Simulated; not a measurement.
# One crystal, many levels of theory: HfIN (layers cut from the bulk crystal)

What gap does each level of theory give for HfIN (layers cut from the bulk crystal), and in what time?

Calculated with an electronic-structure code; density functionals, hybrids and G0W0, plane waves, PAW.

This is a report of a sequence of runs, with most program output left out.

### Step 1. Starting point

The cell holds 12 atoms: 4 I, 4 Hf and 4 N. Its edges and angles: a = 3.639 Å, b = 3.639 Å, c = 57.100 Å, α = 90.0°, β = 90.0°, γ = 120.0°. It derives from HfIN. Regions: layer 1, 6 atoms (2 I, 2 Hf and 2 N); layer 2, 6 atoms (2 I, 2 Hf and 2 N). Vacuum lies along c.

The structure was relaxed with PBEsol-D3(BJ). In the band run's own cell and settings the largest force is 0.11 eV/Å. The runs that relaxed it are not among those shown. Spin-orbit coupling is left out unless a step names it. The Coulomb interaction is cut off across the vacuum.

The logs state that the PAW files were generated under PBE.

### Step 2. PBEsol on the 6×6×1 mesh

Levels along a band path and on the mesh show where this functional puts the band edges.

This step: DFT, PBEsol, plane waves, PAW; PAW set soft_1.

Contents of input.yaml:

```yaml
crystal:
  lattice:
    - [3.6386753935, 0.0, 0.0]
    - [-1.8193376967, 3.1511853269, 0.0]
    - [0.0, 0.0, 57.1]
  atoms:
    - { symbol: I, position: [0.6069530733, 0.3930469267, 0.3513734926] }
    - { symbol: Hf, position: [0.27361974, 0.72638026, 0.3894079724] }
    - { symbol: "N", position: [0.9402864067, 0.0597135933, 0.3963439252] }
    - { symbol: "N", position: [0.27361974, 0.72638026, 0.4267666621] }
    - { symbol: Hf, position: [0.9402864067, 0.0597135933, 0.433697563] }
    - { symbol: I, position: [0.6069530733, 0.3930469267, 0.4716045583] }
    - { symbol: I, position: [0.9402864067, 0.0597135933, 0.5283954417] }
    - { symbol: Hf, position: [0.6069530733, 0.3930469267, 0.566302437] }
    - { symbol: "N", position: [0.27361974, 0.72638026, 0.5732333379] }
    - { symbol: "N", position: [0.6069530733, 0.3930469267, 0.6036560748] }
    - { symbol: Hf, position: [0.27361974, 0.72638026, 0.6105920276] }
    - { symbol: I, position: [0.9402864067, 0.0597135933, 0.6486265074] }
  periodic: [true, true, false]
kpoints:
  mp_grid: { grid: [6, 6, 1] }
  band_path:
    path:
      - [0, 0, 0]
      - [0.5, 0, 0]
      - [0.3333333333333, 0.3333333333333, 0]
      - [0, 0, 0]
    npoints: 10
hamiltonian:
  xc: pbesol
  pseudopotentials: { kind: paw, paw: { folder: soft_1 }, xc_functional: pbe }
scf:
  occupations: { method: fermi_dirac, width: 0.02 }
  n_extra_bands: 8
output:
  eigenvalues: true
  forces: true
  stress: true
  write_density: true
  write_potential: true
  elf: true
  volumetric_format: npy
```

Run with:

```
$ dft run input.yaml --threads 2 --pin off --max-ram 92160MiB --backend cuda --events-out ev --progress --plain --runs-dir out --devices 1 --max-vram 13GiB
```

Elapsed: 13 s, on 1 × NVIDIA H100 80GB HBM3 (shared by 6 runs) with 2 threads of AMD EPYC 7R13 (Zen 3), shared host; peak memory 1.3 GiB; 13 s of CPU time.

Numbers from this step:

```
filled bands                    : 96
gap                             : 0.8567 eV
valence top at                  : Γ
conduction bottom at            : K
least direct gap                : 2.075 eV
cell height                     : 57.10 Å
thickness between outer atoms   : 16.97 Å
ionisation potential (top face) : 4.891 eV
electron affinity (top face)    : 4.034 eV
```

Over mesh and path the gap is 0.857 eV, from k = Γ to k = (0.333, 0.333, 0.000). The least direct gap found is 2.075 eV, at k = Γ. The program's warnings for this run: xc potential rough in thin density.

### Step 3. PBEsol+SOC on the 6×6×1 mesh

This run has two-component orbitals with spin-orbit coupling.

This step: DFT, PBEsol with spin-orbit coupling, plane waves, PAW; PAW set soft_1.

input.yaml, as its differences from that of step 2:

```diff
@@ -22,14 +22,13 @@
   band_path:
-    path:
-      - [0, 0, 0]
-      - [0.5, 0, 0]
-      - [0.3333333333333, 0.3333333333333, 0]
-      - [0, 0, 0]
-    npoints: 10
+    path: [[0.0, 0.0, 0.0], [0.5, 0.0, 0.0], [0.3333333333, 0.3333333333, 0.0]]
+    npoints: 1
 hamiltonian:
   xc: pbesol
-  pseudopotentials: { kind: paw, paw: { folder: soft_1 }, xc_functional: pbe }
+  pseudopotentials: { kind: paw_fr, paw: { folder: soft_1 }, xc_functional: pbe }
 scf:
   occupations: { method: fermi_dirac, width: 0.02 }
-  n_extra_bands: 8
+  n_extra_bands: 16
+magnetization:
+  noncollinear: true
+  spin_orbit: true
 output:
@@ -38,5 +37 @@
   stress: true
-  write_density: true
-  write_potential: true
-  elf: true
-  volumetric_format: npy
```

Elapsed: 20 s, on 1 × NVIDIA H100 80GB HBM3 (shared by 6 runs) with 2 threads; peak memory 1.5 GiB; 16 s of CPU time.

Numbers from this step:

```
gap                             : 0.4364 eV
valence top at                  : Γ
conduction bottom at            : K
least direct gap                : 1.595 eV
cell height                     : 57.10 Å
thickness between outer atoms   : 16.97 Å
ionisation potential (top face) : 4.464 eV
electron affinity (top face)    : 4.028 eV
```

Over mesh and listed points the gap is 0.436 eV, from k = Γ to k = (0.333, 0.333, 0.000). The least direct gap found is 1.595 eV, at k = Γ. PBEsol+SOC against PBEsol: 0.436 − 0.857 = −0.421 eV, with the same mesh, set of files (read in its fully relativistic form for the spin-orbit run) and cutoff, and both edges at the same k points. The spin-orbit run sees mesh and listed points alone, so its gap is an upper bound: the coupling can move an edge off these points, and the change over the zone, its sign included where it is small, is not known.

### Step 4. HSE06 on the 6×6×1 mesh

HSE06 mixes in a quarter of exact exchange at short range.

This step: DFT, HSE06, plane waves, PAW; PAW set soft_1.

input.yaml, as its differences from that of step 3:

```diff
@@ -25,13 +25,8 @@
 hamiltonian:
-  xc: pbesol
-  pseudopotentials: { kind: paw_fr, paw: { folder: soft_1 }, xc_functional: pbe }
+  xc: hse06
+  pseudopotentials: { kind: paw, paw: { folder: soft_1 } }
 scf:
-  occupations: { method: fermi_dirac, width: 0.02 }
-  n_extra_bands: 16
-magnetization:
-  noncollinear: true
-  spin_orbit: true
+  occupations: { method: fixed }
+  n_extra_bands: 8
 output:
   eigenvalues: true
-  forces: true
-  stress: true
```

Run time: 3 min. Hardware: 1 × NVIDIA H100 80GB HBM3 (shared by 6 runs) with 2 threads; peak memory 3.1 GiB; 3.8 min of CPU time.

Numbers from this step:

```
gap                             : 1.712 eV
valence top at                  : Γ
conduction bottom at            : K
least direct gap                : 2.926 eV
ionisation potential (top face) : 5.423 eV
electron affinity (top face)    : 3.711 eV
exact-exchange fraction         : 0.25
```

Over mesh and listed points the gap is 1.712 eV, from k = Γ to k = (0.333, 0.333, 0.000). The least direct gap found is 2.926 eV, at k = Γ. HSE06 against PBEsol: 1.712 − 0.857 = +0.855 eV, with the same mesh, files and cutoff, and both edges at the same k points. The program's warnings for this run: metallic iterate.

### Step 5. G0W0@PBEsol, 6×6×1 mesh, 779 empty bands, screening to 65 eV, PAW set soft_1 files

G0W0 replaces the xc potential by a self-energy built once from the orbitals of the start. Levels are corrected in the window of bands that the input names, at points of the mesh.

This step: G0W0 on PBEsol, plane waves, PAW; PAW set soft_1.

input.yaml, as its differences from that of step 4:

```diff
@@ -21,12 +21,13 @@
   mp_grid: { grid: [6, 6, 1] }
-  band_path:
-    path: [[0.0, 0.0, 0.0], [0.5, 0.0, 0.0], [0.3333333333, 0.3333333333, 0.0]]
-    npoints: 1
 hamiltonian:
-  xc: hse06
-  pseudopotentials: { kind: paw, paw: { folder: soft_1 } }
+  xc: pbesol
+  pseudopotentials: { kind: paw, paw: { folder: soft_1 }, xc_functional: pbe }
 scf:
   occupations: { method: fixed }
-  n_extra_bands: 8
-output:
-  eigenvalues: true
+  convergence: { dr2_threshold: 1.0e-10 }
+gw:
+  n_empty_bands: 779
+  ecut_chi: 65.0
+  qp_bands: [v4, c4]
+  qp_kpoints: band_edges
+  screening: { model: contour_deformation }
```

Elapsed: 1.7 min, on 1 × NVIDIA H100 80GB HBM3 (shared by 6 runs) with 2 threads; peak memory 3.6 GiB.

Numbers from this step:

| Property | Result |
| --- | --- |
| bands summed | 875 |
| plane waves in the screening matrix | 825 |
| G0W0 gap over the corrected points | 2.156 eV |
| k of the valence top | 0, 0, 0 |
| k of the conduction bottom | 0.3333, 0.3333, 0 |
| starting gap on the mesh | 0.8567 eV |
| Z at the valence top | 0.7916 |
| Z at the conduction bottom | 0.7923 |
| least direct G0W0 gap over the corrected points | 3.064 eV |

Over 6 of 7 irreducible mesh points the G0W0 gap is 2.156 eV, from k = Γ to k = (0.333, 0.333, 0.000). The PBEsol gap of this run on the mesh is 0.857 eV. The two states that bound the G0W0 gap lie that far apart at the start, so the correction of the gap is 2.156 − 0.857 = +1.299 eV. The program's warnings for this run: metallic iterate.

### Step 6. The ladder

Each gap is the least one over the points named; times are wall times on shared hosts, not benchmarks. A G0W0 time includes the run's own self-consistent start. Runs with listed points see these and the mesh alone, so an edge that moves elsewhere is missed. Rows marked * are further runs, not shown as steps, whose inputs differ from the G0W0 step on the same start in the columns given; solver thresholds can differ too.

| level | mesh | files, cutoff | bands summed, screening | points | gap (eV) | valence top | conduction bottom | least direct gap (eV) | time |
| --- | --- | --- | --- | --- | --- | --- | --- | --- | --- |
| PBEsol | 6×6×1 | soft_1 PAW, 420 eV | - | mesh and path | 0.857 | Γ | (0.333, 0.333, 0.000) | 2.075 | 13 s |
| PBEsol+SOC | 6×6×1 | soft_1 PAW, 420 eV | - | mesh and listed points | 0.436 | Γ | (0.333, 0.333, 0.000) | 1.595 | 20 s |
| HSE06 | 6×6×1 | soft_1 PAW, 420 eV | - | mesh and listed points | 1.712 | Γ | (0.333, 0.333, 0.000) | 2.926 | 3 min |
| G0W0@PBEsol* | 6×6×1 | soft_1 PAW, 420 eV | 417, 36 eV | 6 of 7 irreducible mesh points | 2.052 | Γ | (0.333, 0.333, 0.000) | 2.853 | 50 s |
| G0W0@PBEsol | 6×6×1 | soft_1 PAW, 420 eV | 875, 65 eV | 6 of 7 irreducible mesh points | 2.156 | Γ | (0.333, 0.333, 0.000) | 3.064 | 1.7 min |

### Step 7. What came out

| Property | Result |
| --- | --- |
| PBEsol, over mesh and path | 0.857 eV |
| PBEsol+SOC, over mesh and listed points | 0.436 eV |
| HSE06, over mesh and listed points | 1.712 eV |
| G0W0@PBEsol (875 bands, 6×6×1), over 6 of 7 irreducible mesh points | 2.156 eV |
| known limits | finite bands, screening cutoff and k mesh; no spin-orbit coupling in G0W0; screening cutoff under 40 eV in some runs |

In words: The rows run from 0.436 eV (PBEsol+SOC) to 2.156 eV (G0W0@PBEsol (875 bands, 6×6×1)). They differ in bands and screening cutoff of G0W0 and the points over which the gap was sought as well as in level, so only pairs that share these are like for like. PBEsol+SOC against PBEsol: 0.436 − 0.857 = −0.421 eV, with the same mesh, set of files (read in its fully relativistic form for the spin-orbit run) and cutoff, and both edges at the same k points. The spin-orbit run sees mesh and listed points alone, so its gap is an upper bound: the coupling can move an edge off these points, and the change over the zone, its sign included where it is small, is not known. HSE06 against PBEsol: 1.712 − 0.857 = +0.855 eV, with the same mesh, files and cutoff, and both edges at the same k points. G0W0@PBEsol (875 bands, 6×6×1) moves the gap of its own start on the mesh by 2.156 − 0.857 = +1.299 eV, between the same two levels. Both edges that PBEsol shows over mesh and path lie at k points where levels were corrected. Levels at other points were not corrected, so a lower G0W0 gap elsewhere in the zone is not ruled out. What spin-orbit coupling does to the G0W0 levels was not computed, so no sum with the G0W0 gap is formed. For G0W0@PBEsol: from 417 bands and 36 eV to 875 bands and 65 eV the gap moves by 2.156 − 2.052 = +0.104 eV; bands and screening cutoff rise together, so their parts are not told apart. Two runs can't test a law of convergence, so the limit is not known. For G0W0@PBEsol (875 bands, 6×6×1): the program's warnings for this run: metallic iterate. For the further run with 417 bands on the 6×6×1 mesh, the program warns: metallic iterate. The G0W0 runs are scalar-relativistic. No pair of G0W0 runs that differ in the mesh alone is shown (6×6×1 is a supercell whose nearest images lie 22 Å apart), so the error from the mesh is not known here. G0W0 is shown with one set of atomic data (soft_1 PAW), so the error from the files is not known here. A screening cutoff under 40 eV is crude: G0W0@PBEsol with 417 bands at 36 eV.

[Paths, hosts, dates, memory and timing lines, banners, echoed tables and standing remarks are left out of the program output.]

[Logs are printed without paths, hosts, clocks, repeated set-up lines and the standing remarks that a program may print on its own settings, such as how far it seeks lower states.]

[Runs of the session that timed out or met a known fault of the program may be left out.]

[Cells called generated may have been cut or substituted from an entry of the Crystallography Open Database or the Materials Project.]

[Hosts, paths, dates, database ids (printed as entryN), source tags and the programs' standing remarks are cut or masked in the printed files.]
